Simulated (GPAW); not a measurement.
**AlAs: optical spectrum from first principles**

Wanted: where AlAs starts to absorb, how strongly, and its refractive index.

Method: DFT, PBE, plane-wave PAW (GPAW data sets), scalar-relativistic, RPA, optical limit, in GPAW 26.7.0.

### Step 1. The structure

It takes space group F-43m (No. 216, cubic). The conventional cell has a = 5.661 Å, b = 5.661 Å, c = 5.661 Å, α = 90.00°, β = 90.00°, γ = 90.00°. Nearest to As lie 4 Al at 2.45 Å. Nearest to Al lie 4 As at 2.45 Å. Farther neighbours are not listed.

As a file:

```
As Al
1.0
     0.00000    2.83040    2.83040
     2.83040    0.00000    2.83040
     2.83040    2.83040    0.00000
As Al
1 1
Cartesian
  4.2456 4.2456 4.2456
  0.0000 0.0000 0.0000
```

### Step 2. Dielectric function, RPA

Transitions between filled and empty bands, summed over the zone, give the optical response, so mesh, band count and broadening shape it.

The induced potential is part of this response.

File df.py:

```python
from gpaw.response.df import DielectricFunction

df = DielectricFunction('full.gpw', frequencies={'type': 'nonlinear', 'domega0': 0.03, 'omega2': 8},
                        ecut=50,
                        eta=0.15,
                        nbands=27,
                        txt='df.txt')
for direction in ['x']:
    df.get_dielectric_function(xc='RPA', direction=direction, filename=f'df_{direction}.csv')
```

Launch:

```bash
$ OMP_NUM_THREADS=1 python df.py
```

Numbers of over 12 decimals in the logs are rounded to 6 here.

Log:

```text
Using integrator: PointIntegrator
NonLinearFrequencyDescriptor(from 0.000 to 47.973 eV, 460 points)
Nonperiodic BCs:  [False False False]
Using integrator: PointIntegrator
NonLinearFrequencyDescriptor(from 0.000 to 47.973 eV, 460 points)
Nonperiodic BCs:  [False False False]

Calculating chi0 body with:
    Ground state adapter containing:
    Number of spins: 1
    Number of kpoints: 1331
    Number of irreducible kpoints: 56
    Number of completely occupied states: 4
    Number of partially occupied states: 4

    Linear response parametrization:
    q_c: [0.0, 0.0, 0.0]
    Number of frequency points: 460
    Planewave cutoff: 50.0
    Number of bands: 27
    Number of planewaves: 27
    Broadening (eta): 0.15

Integrating chi0 body.

Symmetries of q_c:
    Direct symmetries (Uq -> q): 24
    Indirect symmetries (TUq -> q): 24
In total 48 allowed symmetries.

56 groups of equivalent kpoints. 95.792637% reduction.

Integral kind: spectral function

Calculating chi0 optical extensions with:
    Ground state adapter containing:
    Number of spins: 1
    Number of kpoints: 1331
    Number of irreducible kpoints: 56
    Number of completely occupied states: 4
    Number of partially occupied states: 4

    Linear response parametrization:
    Number of frequency points: 460
    Planewave cutoff: 50.0
    Number of bands: 27
    Number of planewaves: 27
    Broadening (eta): 0.15
Integrating chi0 head and wings.

Symmetries of q_c:
    Direct symmetries (Uq -> q): 24
    Indirect symmetries (TUq -> q): 24
In total 48 allowed symmetries.

56 groups of equivalent kpoints. 95.792637% reduction.

Integral kind: spectral function wings
```

It took 3.6 s on 1 thread of Intel Xeon 6975P-C (Granite Rapids), shared host; peak memory 0.22 GiB.

Read-outs, printed or worked out from the files:

* electronic dielectric constant ε∞, mean over x, y and z (by symmetry where fewer were run): 8.812
* main peak of Im epsilon, first axis: 4.255 eV

Some rows of df_x.csv (energy; Re and Im without local fields; Re and Im with them):

```text
0.000000, 9.859692, 0.000000, 8.812080, 0.000000
0.429336, 9.952686, 0.066353, 8.893268, 0.057958
0.878195, 10.266934, 0.149146, 9.168024, 0.130609
1.347938, 10.911296, 0.279603, 9.733865, 0.246707
1.840057, 12.195623, 0.654452, 10.875504, 0.598297
2.356191, 14.089555, 1.283108, 12.473425, 1.159912
2.898142, 17.694713, 5.958387, 15.520511, 5.408717
3.467895, 18.316425, 11.558988, 15.409228, 9.972319
4.067647, 13.543296, 23.687602, 11.877653, 18.532000
4.699832, -0.634188, 15.246832, -0.336345, 12.670346
5.367152, -4.710775, 14.084337, -2.853859, 12.054803
6.072622, -4.176947, 6.936990, -3.331384, 5.820552
6.819608, -3.750956, 4.964938, -2.699098, 4.441407
7.611886, -3.421155, 3.635878, -2.503540, 3.359295
8.453705, -2.626802, 2.076378, -2.083240, 2.063474
9.349861, -2.359034, 1.461503, -1.961055, 1.753886
10.305790, -1.814998, 0.888125, -1.617682, 1.171269
11.327680, -1.275019, 0.618211, -1.179780, 0.839413
12.422601, -0.781010, 0.417440, -0.707221, 0.514506
13.598673, -0.339960, 0.350293, -0.257783, 0.345110
```

Values under the direct gap are tails of Lorentzian lines. Im ε, E ∥ x against photon energy; read off at these points:

```tsv
photon energy (eV)	Im ε, E ∥ x
0.00	0
0.50	0.0682
1.00	0.155
1.50	0.306
2.00	1.02
2.50	1.66
3.00	7.27
3.50	10.6
4.00	17.3
4.24	22.9
4.50	16.7
5.00	14.1
5.50	11.9
6.00	5.85
6.50	5.31
7.00	4.80
7.50	3.39
8.00	3.04
8.50	2.09
9.00	2.13
9.50	1.54
10.00	1.77
10.50	1.11
11.00	1.03
11.50	0.661
12.00	0.668
12.50	0.474
13.00	0.439
13.50	0.343
```

The Re ε, E ∥ x by photon energy:

```tsv
photon energy (eV)	Re ε, E ∥ x
0.0	8.81
0.5	8.92
1.0	9.28
1.5	10.0
2.0	11.3
2.5	13.6
3.0	15.1
3.5	15.1
4.0	12.5
4.5	-2.10
5.0	-1.24
5.5	-4.92
6.0	-3.84
6.5	-3.97
7.0	-2.75
7.5	-2.74
8.0	-3.01
8.5	-2.03
9.0	-1.72
9.5	-1.74
10.0	-1.55
10.5	-1.39
11.0	-1.07
11.5	-1.05
12.0	-0.802
12.5	-0.669
13.0	-0.492
13.5	-0.303
```

Table of refractive index n and extinction k by photon energy:

```tsv
photon energy (eV)	n	k
0.0	2.97	0
0.5	2.99	0.0114
1.0	3.05	0.0254
1.5	3.16	0.0484
2.0	3.36	0.151
2.5	3.69	0.225
3.0	3.99	0.911
3.5	4.09	1.29
4.0	4.11	2.11
4.5	2.71	3.07
5.0	2.54	2.77
5.5	2.00	2.99
6.0	1.26	2.33
6.5	1.15	2.30
7.0	1.18	2.03
7.5	0.901	1.88
8.0	0.796	1.91
8.5	0.665	1.57
9.0	0.713	1.49
9.5	0.540	1.42
10.0	0.635	1.40
10.5	0.440	1.26
11.0	0.457	1.13
11.5	0.309	1.07
12.0	0.348	0.960
12.5	0.275	0.863
13.0	0.289	0.759
13.5	0.278	0.617
```

Values under the direct gap are tails of Lorentzian lines. The loss function −Im 1/ε at q → 0, E ∥ x by energy loss; read off at these points:

```tsv
energy loss (eV)	loss function −Im 1/ε at q → 0, E ∥ x
0.0	0
0.5	8.6e-4
1.0	0.00180
1.5	0.00306
2.0	0.00792
2.5	0.00889
3.0	0.0259
3.5	0.0312
4.0	0.0380
4.5	0.0591
5.0	0.0703
5.5	0.0715
6.0	0.119
6.5	0.121
7.0	0.157
7.5	0.178
8.0	0.166
8.5	0.246
9.0	0.284
9.5	0.286
10.0	0.320
10.5	0.352
11.0	0.467
11.5	0.431
12.0	0.613
12.5	0.706
13.0	1.01
13.5	1.64
```

Values under the direct gap are tails of Lorentzian lines. The Im ε, E ∥ x by photon energy; read off at these points:

```tsv
photon energy (eV)	without local fields	with local fields
0.00	0	0
0.50	0.0781	0.0682
1.00	0.177	0.155
1.50	0.345	0.306
2.00	1.08	1.02
2.50	1.83	1.66
3.00	7.99	7.27
3.50	12.3	10.6
4.00	21.9	17.3
4.20	27.9	22.4
4.24	27.9	22.9
4.50	18.7	16.7
5.00	16.7	14.1
5.50	13.0	11.9
6.00	6.72	5.85
6.50	5.51	5.31
7.00	5.13	4.80
7.50	3.58	3.39
8.00	2.71	3.04
8.50	2.10	2.09
9.00	2.02	2.13
9.50	1.37	1.54
10.00	1.41	1.77
10.50	0.876	1.11
11.00	0.862	1.03
11.50	0.526	0.661
12.00	0.555	0.668
12.50	0.394	0.474
13.00	0.377	0.439
13.50	0.335	0.343
```

Optical constants at common wavelengths, from n + ik = √ε:

```tsv
wavelength (nm)	n	k	R (%)	1/α
1550	3.02	0.019	25.2	6.4 µm
800	3.18	0.052	27.2	1.2 µm
633	3.35	0.133	29.3	380 nm
450	3.88	0.520	35.6	69 nm
365	4.04	1.031	38.9	28 nm
248	2.54	2.774	49.8	7.1 nm
193	1.27	2.336	52.1	6.6 nm
```

Below the direct gap, k and the depth come from the tails of the Lorentzian lines, not from transitions.

Rows near the edge hang on the gap, which this functional as a rule makes too small, and phonon-assisted absorption is left out.

### Step 3. Results

| Quantity | Value |
| --- | --- |
| electronic dielectric constant ε∞, mean over x, y and z (by symmetry where fewer were run) (RPA) | 8.81 |
| main peak of Im epsilon, first axis | 4.25 eV |

What this shows: At this level (PBE, RPA) AlAs has ε∞ = 8.81 and n = 3.02 at 1550 nm, and Im ε peaks at 4.3 eV. Local fields change the static value along x from 9.86 to 8.81 (-11 %). Distinct maxima of Im ε, read by a parabola through the highest points, lie at 4.25 eV (23) and 4.97 eV (14). Excitons and phonon-assisted transitions are missing; PBE gaps are as a rule too small, which pulls the onset down and ε∞ up. The sum runs over mesh points, so small or evenly spaced maxima can still be ripples of the mesh.

[Machine, clock and banner lines and Python warnings are left out of the logs.]

[Logs are printed without paths, hosts, clocks, repeated set-up lines and the standing remarks that a program may print on its own settings, such as how far it seeks lower states.]

[Hosts, paths, dates, database ids (printed as entryN), source tags and the programs' standing remarks are cut or masked in the printed files.]
